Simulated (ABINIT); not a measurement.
# K2S (Fm-3m): G0W0 with ABINIT, start to end, part 3 of 3

Wanted: ground state, empty states, screening and self-energy for K2S (Fm-3m).

ABINIT 10.8.3; PBE and many-body steps on it, plane waves. Known limits of the many-body steps: not at the basis limit; coarse k mesh.

So far. Step 4 (Empty states on the mesh, 2×2×2 mesh, 57 bands): On this mesh the gap is 2.395 eV. Step 5 (Screening, 2×2×2 mesh, 53 bands, screening to 87.1 eV): Local fields lower ε∞ by 18 %. On a Γ-centred mesh this coarse the value itself is usually too large, while a short band sum pulls it down.

### Step 6. Self-energy, 2×2×2 mesh, 53 bands, screening to 87.1 eV

The self-energy is evaluated for the states that the input lists, and the levels follow from it, in one-shot runs by the linearised quasiparticle equation.

This step: G0W0 on PBE, plane waves, norm-conserving pseudopotentials.

File run.abi:

```
acell 3*1.0 Angstrom
rprim 
  -0.000000000000 3.695500000000 3.695500000000
  3.695500000000 -0.000000000000 3.695500000000
  3.695500000000 3.695500000000 -0.000000000000
ntypat 2
znucl 19 16
natom 3
typat 1 1 2
xred 
  0.250000000000 0.250000000000 0.250000000000
  0.750000000000 0.750000000000 0.750000000000
  0.000000000000 0.000000000000 0.000000000000
pp_dirpath "pseudos"
pseudos "K.upf, S.upf"
ecut 33
ngkpt 2 2 2
nshiftk 1
shiftk 0 0 0
kptopt 1
chksymbreak 0
istwfk *1
occopt 1
irdwfk 1
optdriver 4
nband 53
gwcalctyp 0
ecutsigx 33
symsigma 1
nkptgw 2
kptgw 
  0.5000000000 0.5000000000 0.0000000000
  0.0000000000 0.0000000000 0.0000000000
bdgw 
  11 14
  10 15
ecuteps 3.2
irdscr 1
ppmodel 1
indata_prefix "in"
outdata_prefix "out"
tmpdata_prefix "tmp"
```

Run with:

```sh
OMP_NUM_THREADS=1 mpirun -n 4 abinit run.abi > log
```

Numbers of over 12 decimals in the logs are rounded to 6 here.

The program printed:

```text
.Version 10.8.3 of ABINIT. v10.8.2 released Aug 2026.

 Symmetries : space group Fm -3 m (#225); Bravais cF (face-center cubic)
[... echo of the input left out ...]
== DATASET  1 ==================================================================
-   mpi_nproc: 4, omp_nthreads: 1 (-1 if OMP is not activated)

--- !DatasetInfo
iteration_state: {dtset: 1, }
dimensions: {natom: 3, nkpt: 3, mband: 53, nsppol: 1, nspinor: 1, nspden: 1, mpw: 6218, }
cutoff_energies: {ecut:  33.0, pawecutdg:  -1.0, }
electrons: {nelect:   2.40000000E+01, charge:   0.00000000E+00, occopt:   1.00000000E+00, tsmear:   1.00000000E-02, }

 SIGMA: Calculation of the GW corrections

 Based on a program developped by R.W. Godby, V. Olevano, G. Onida, and L. Reining.
 Incorporated in ABINIT by V. Olevano, G.-M. Rignanese, and M. Torrent.
.Using double precision arithmetic ; gwpc =  8

[... cell and pseudopotentials left out ...]
--------------------------------------------------------------------------------

 ==== K-mesh for the wavefunctions ====
 Number of points in the irreducible wedge :     3
[... list of points left out ...]
 Together with 48 symmetry operations and time-reversal symmetry
 yields     8 points in the full Brillouin Zone.

 ==== Q-mesh for screening function ====
 Number of points in the irreducible wedge :     3
[... list of points left out ...]
 Together with 48 symmetry operations and time-reversal symmetry
 yields     8 points in the full Brillouin Zone.

 vcoul_init : cutoff-mode = AUXILIARY_FUNCTION
 q-points for optical limit:   1
     1)      0.000010    0.000020    0.000030
 setmesh: FFT mesh size selected  =    54x   54x   54
          total number of points  =       157464

 Number of electrons calculated from density =   24.0000; Expected =   24.0000
 average of density, n =  0.035234
 r_s =    1.8923
 omega_plasma =   18.1067 [eV]

 === KS Band Gaps ===
  >>>> For spin  1
   Minimum direct gap =   2.5968 [eV], located at k-point      :   0.0000  0.0000  0.0000
   Fundamental gap    =   2.3953 [eV], Top of valence bands at :   0.5000  0.5000  0.0000
                                       Bottom of conduction at :   0.0000  0.0000  0.0000
 SIGMA fundamental parameters:
 PLASMON POLE MODEL  1
 number of plane-waves for SigmaX                 6183
 number of plane-waves for SigmaC and W            169
 number of plane-waves for wavefunctions          6183
 number of bands                                    53
 number of independent spin polarizations            1
 number of spinorial components                      1
 number of k-points in IBZ                           3
 number of q-points in IBZ                           3
 number of symmetry operations                      48
 number of k-points in BZ                            8
 number of q-points in BZ                            8
 number of frequencies for dSigma/dE                 9
 frequency step for dSigma/dE [eV]                0.25
 number of omega for Sigma on real axis              0
 max omega for Sigma on real axis  [eV]           0.00
 zcut for avoiding poles [eV]                     0.10

 EPSILON^-1 parameters (SCR file):
 dimension of the eps^-1 matrix on file            169
 dimension of the eps^-1 matrix used               169
 number of plane-waves for wavefunctions          6183
 number of bands                                    53
 number of q-points in IBZ                           3
 number of frequencies                               2
 number of real frequencies                          1
 number of imag frequencies                          1

 matrix elements of self-energy operator (all in [eV])

 Perturbative Calculation

--- !SelfEnergy_ee
iteration_state: {dtset: 1, }
kpoint     : [   0.500,    0.500,    0.000, ]
spin       : 1
KS_gap     :    3.516
QP_gap     :    4.753
Delta_QP_KS:    1.237
data: !SigmaeeData |
     Band     E0 <VxcDFT>   SigX SigC(E0)      Z dSigC/dE  Sig(E)    E-E0       E
       11   1.680 -12.042 -15.038   2.268   0.789  -0.267 -12.617  -0.574   1.106
       12   1.680 -12.042 -15.038   2.268   0.789  -0.267 -12.617  -0.574   1.106
       13   5.196  -5.893  -2.507  -2.603   0.846  -0.181  -5.231   0.663   5.859
       14   6.983  -8.456  -3.827  -2.742   0.839  -0.192  -6.873   1.583   8.566

--- !SelfEnergy_ee
iteration_state: {dtset: 1, }
kpoint     : [   0.000,    0.000,    0.000, ]
spin       : 1
KS_gap     :    2.597
QP_gap     :    3.824
Delta_QP_KS:    1.227
data: !SigmaeeData |
     Band     E0 <VxcDFT>   SigX SigC(E0)      Z dSigC/dE  Sig(E)    E-E0       E
       10   1.479 -11.640 -14.598   2.234   0.790  -0.266 -12.211  -0.572   0.907
       11   1.479 -11.640 -14.598   2.234   0.790  -0.266 -12.211  -0.572   0.907
       12   1.479 -11.640 -14.598   2.234   0.790  -0.266 -12.211  -0.572   0.907
       13   4.075  -6.259  -2.801  -2.681   0.843  -0.186  -5.603   0.656   4.731
       14   7.147  -8.988  -4.067  -2.686   0.838  -0.193  -7.115   1.873   9.020
       15   7.147  -8.988  -4.067  -2.686   0.838  -0.193  -7.115   1.873   9.020

== END DATASET(S) ==============================================================
================================================================================

 -outvars: echo values of variables after computation  --------
           etotal      0.0000000000E+00
            nband          53
             nkpt           3
          spgroup         225
 [... the other variables as echoed above ...]

 Calculation completed.
```

Elapsed: 6.1 s, on 4 MPI ranks of Arm Neoverse N1, shared host; peak memory 0.36 GiB.

This step gave:

```
G0W0 gap on the points computed              : 3.625 eV
starting gap on the mesh                     : 2.395 eV
k of the valence top                         : 0.5, 0.5, 0
k of the conduction bottom                   : 0, 0, 0
Z at the valence top                         : 0.789
Z at the conduction bottom                   : 0.843
least direct G0W0 gap on the computed points : 3.824 eV
```

The gap on the mesh goes from 2.40 eV to 3.62 eV, a correction of +1.23 eV.

Limits: finite bands, cutoff and mesh; coarse k mesh. v1 is the top filled band, c1 the lowest empty one. The levels before and after the correction (eV, zero at the valence-band top of each column):

```tsv
	conduction bottom	valence top
Kohn-Sham	2.40	0.00
G0W0	3.62	0.00
```

```tsv
	level	energy (eV)
Kohn-Sham	(0.5 0.5 0) v2-v1	0.000
Kohn-Sham	(0.5 0.5 0) c1	3.516
Kohn-Sham	(0.5 0.5 0) c2	5.303
Kohn-Sham	Γ v3-v1	-0.201
Kohn-Sham	Γ c1	2.395
Kohn-Sham	Γ c2-c3	5.467
G0W0	(0.5 0.5 0) v2-v1	0.000
G0W0	(0.5 0.5 0) c1	4.753
G0W0	(0.5 0.5 0) c2	7.460
G0W0	Γ v3-v1	-0.199
G0W0	Γ c1	3.625
G0W0	Γ c2-c3	7.914
```

### Step 7. Where the time went

Times are wall times on 4 MPI ranks of Arm Neoverse N1, shared host, good to a factor of about two.

```tsv
step	time	share	memory (GiB)
ground state	36 s	23 %	0.4
bands along the symmetry lines	88 s	56 %	0.37
empty states on the mesh	20 s	13 %	0.3
screening	7.2 s	5 %	0.65
self-energy	6.1 s	4 %	0.36
```

### Step 8. Summary of results

- PBE gap: 2.40 eV, indirect
- G0W0 gap on the mesh: 3.62 eV
- GW settings: 2×2×2 mesh, 53 bands, screening to 87.1 eV, Godby-Needs plasmon pole
- known limits: not at the basis limit; coarse k mesh

In words: G0W0 moves the gap on the mesh from 2.40 eV to 3.62 eV (+1.23 eV), with Z of 0.79 and 0.84 at the edges. Local fields lower the RPA ε∞ on this mesh from 4.28 to 3.50; a Γ-centred mesh this coarse tends to raise both, most where the direct gap is narrow, while a short band sum lowers them. Only 2 of the mesh's irreducible points were corrected, so a valley elsewhere could overtake. The dearest step here is «bands along the symmetry lines». Bands and cutoff are finite, so the gap is not at the basis limit. The miss can reach some tenths of an eV and take either sign; the mesh is an error of its own. In the G0W0 run levels were corrected at 2 k points alone, so a gap called «on the mesh» is the least over those, and an edge elsewhere would be missed. The 2×2×2 mesh is coarse for this cell, which bears on the long-range parts of exchange and screening.

[Paths, hosts, dates, memory and timing lines, banners, echoed tables and standing remarks are left out of the program output.]

[Logs are printed without paths, hosts, clocks, repeated set-up lines and the standing remarks that a program may print on its own settings, such as how far it seeks lower states.]

[Runs of the session that timed out or met a known fault of the program may be left out.]

[Hosts, paths, dates, database ids (printed as entryN), source tags and the programs' standing remarks are cut or masked in the printed files.]

[G0W0 gaps are taken among the corrected bands and points alone; a level outside them can change the order at an edge.]

[Where the unnamed code stands beside ABINIT at settings called matched, ABINIT's density can come from a denser mesh and the files from another edition; pairs whose starting gaps differed by over 0.03 eV were left out, so agreement reads better than it is.]
